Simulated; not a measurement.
# A failed many-body run on SnS2 (P-3m1)

Aim: the G0W0 gap of SnS2 (P-3m1). The first input has a fault.

Method: G0W0 on PBE, plane waves, PAW.

## (1) The structure

Symmetry: P-3m1, No. 164, trigonal system. The conventional cell has a = 3.646 Å, b = 3.646 Å, c = 5.893 Å, α = 90.00°, β = 90.00°, γ = 120.00°. Sn has 6 S at 2.58 Å nearest. Nearest to S lie 3 Sn at 2.58 Å. Farther neighbours and most contacts between anions are not listed.

Geometry: measured lattice cell, ions relaxed with PBE; the structure entry is the Materials Project's. The runs that relaxed it are not among those shown. The default PAW set here is soft_2. Its files were made with PBE.

## (2) First try

Input file input.yaml:

```yaml
crystal:
  lattice:
    - [3.6456, 0.0, 0.0]
    - [-1.8228, 3.157182, 0.0]
    - [0.0, 0.0, 5.8934]
  atoms:
    - { symbol: Sn, position: [0.0, 0.0, 0.0] }
    - { symbol: S, position: [0.3333333333, 0.6666666667, 0.252241485] }
    - { symbol: S, position: [0.6666666667, 0.3333333333, 0.747758515] }
kpoints:
  mp_grid: { grid: [6, 6, 2] }
hamiltonian:
  xc: pbe
scf:
  occupations: { method: fixed }
gw:
  n_empty_bands: 71
  ecut_chi: 60
  qp_bands: [v2, c2]
  qp_kpoints: band_edges
  screening: { model: contour_deformation }
  static_remainder: true
```

Launch:

```
$ dft run input.yaml --threads 3 --pin off --max-ram 92160MiB --backend cpu --events-out ev --progress --plain --runs-dir out
```

Numbers of over 12 decimals in the logs are rounded to 6 here.

Output:

```text
Error: gw.static_remainder: true with hamiltonian.pseudopotentials.kind: paw|paw_fr|all_electron — the remainder's closure is formed of plane waves alone, without the terms of the atoms; leave out gw.static_remainder, or use kind: nc
```

Wall time 0.05 s (3 threads of AMD EPYC 7R13 (Zen 3), shared host); peak memory 0.038 GiB.

**What went wrong?**

The input was rejected at the start.

The program's message: “Error: gw.static_remainder: true with hamiltonian.pseudopotentials.kind: paw|paw_fr|all_electron — the remainder's closure is formed of plane waves alone, without the terms of the atoms; leave out gw. …”

The fault: static remainder on PAW. The remainder's closure is built from plane waves alone and lacks the terms inside the atoms.

## (3) A better input

Now the one-shot GW correction: screening in the RPA, then the self-energy of the levels asked for.

input.yaml, the sections that differ from step 2:

```yaml
kpoints:
  mp_grid: { grid: [6, 6, 4] }
gw:
  n_empty_bands: 282
  ecut_chi: 150
  qp_bands: [v2, c2]
  qp_kpoints: band_edges
  screening: { model: contour_deformation }
# crystal, hamiltonian, scf: as in step 2
```

Launch:

```
$ dft run input.yaml --threads 3 --pin off --max-ram 92160MiB --backend cuda --events-out ev --progress --plain --runs-dir out --devices 1 --max-vram 13GiB
```

Output:

```text
GPUs: using 1 of 1 available (devices: 1).
[...]
device memory: the entry about to start is reckoned to put 0.6 GiB on a device that reports 48.1 GiB free (of which the cap on the GPU budget leaves the run 13.0 GiB)
GPU FFT provider: cuFFT
GPU libraries: cuBLAS 13.8.2, cuFFT 12.4.0, cuSOLVER 12.3.4
Crystal: 3 atoms, lattice volume = 67.832 Å³
Basis set: ecut = 420 eV, 1315 PW (Γ)
Bands: 17, of which v1, the nominal top of the filled ones, is band 13 counted from 1 (12 counted from 0)
Symmetry: 12 space group operations
[...]
k-points: 24 of 144
[...]
GPU buffer pool allocated for 25000 grid points (all kernels)
GPU transforms: local potential and band sums: pruned to the plane-wave sphere, on 25×25×40
[...]
SCF iter   1: F=—  HF=-7829.408955 eV  |F-HF|=—  |Δ(HF+E_count)|=         —  Δρ=1.10e-3  dr2=6.12e-4  ethr=1.77e-3  ⟨swp⟩=5.0  Hψ=1925  notcnv=0  defer=43
[...]
0    12      6.2068   -18.2906     1.8604   -15.8787  0.7325     5.6484     5.6553  root
     0    13      6.5255   -18.4368     2.0420   -15.7734  0.7342     5.8962     5.9041  root
     0    14      8.4561   -11.7453    -3.6331   -15.5567  0.7795     8.6346     8.6343  root
     0    15     10.2356    -7.8060    -4.2201   -12.1892  0.7896    10.3990    10.3986  root
     1    12      6.2874   -18.3270     1.8146   -15.9604  0.7346     5.7288     5.7354  root
     1    13      6.2874   -18.3270     1.8146   -15.9604  0.7346     5.7288     5.7354  root
     1    14      9.1697   -12.2239    -3.7140   -16.1490  0.7679     9.3815     9.3808  root
     1    15     10.2753    -7.9555    -4.2409   -12.3630  0.7886    10.4424    10.4420  root
[...]
23    12      6.1881   -18.2315     2.0510   -15.5682  0.7306     5.5671     5.5758  root
    23    13      6.1881   -18.2315     2.0510   -15.5682  0.7306     5.5671     5.5758  root
    23    14      9.5320   -11.8486    -4.1245   -16.2970  0.7400     9.8589     9.8559  root
    23    15     11.8056    -7.6780    -4.4757   -12.3767  0.7826    12.0294    12.0286  root
[key lines of the parts left out:]
SCF converged after 7 iterations
Free energy (F): -7829.408598 eV
Fermi energy:    6.525450 eV
```

Run time: 46 s. Hardware: 1 × NVIDIA H100 80GB HBM3 (shared by 6 runs) with 3 threads; peak memory 1.6 GiB; 81 s of CPU time.

Reading the cycles: dr2 is the Hartree energy of the density residual (eV), the measure of convergence; HF is the Harris–Foulkes estimate of the energy, which meets the free energy F at convergence.

Numbers from this step:

| Quantity | Value |
| --- | --- |
| bands summed | 295 |
| RPA ε∞ on this mesh (eigenvalues) | 6.072, 8.592, 8.592 |
| plane waves in the screening matrix | 287 |
| q-points in the mesh | 144 |
| G0W0 gap on the mesh | 2.243 eV |
| k of the valence top | 0, 0, 0 |
| k of the conduction bottom | 0, -0.5, 0.25 |
| starting gap on the mesh | 1.453 eV |
| Z at the valence top | 0.7342 |
| Z at the conduction bottom | 0.7720 |
| least direct G0W0 gap on the computed points | 2.646 eV |

The gap on the mesh goes from 1.45 eV to 2.24 eV, a correction of +0.79 eV. Between the two edge states, bare exchange in place of the xc potential would open the gap by 6.28 eV, and correlation takes back 5.49 eV.

## (4) Outcome

- first try: refused after 0.05 s
- better run: G0W0 gap on the mesh 2.24 eV (6×6×4 mesh, 282 empty bands, screening to 150 eV)

What this shows: The second run differs in: mesh, empty bands, screening cutoff (eV) and static remainder. Bands and cutoff are finite, so the gap is not at the basis limit. The miss can reach some tenths of an eV and take either sign; the mesh is an error of its own. The many-body steps are scalar-relativistic: spin-orbit coupling is not in them.

[Paths, hosts, dates, memory and timing lines, banners, echoed tables and standing remarks are left out of the program output.]

[Logs are printed without paths, hosts, clocks, repeated set-up lines and the standing remarks that a program may print on its own settings, such as how far it seeks lower states.]

[Runs of the session that timed out or met a known fault of the program may be left out.]

[Cells called generated may have been cut or substituted from an entry of the Crystallography Open Database or the Materials Project.]

[Hosts, paths, dates, database ids (printed as entryN), source tags and the programs' standing remarks are cut or masked in the printed files.]
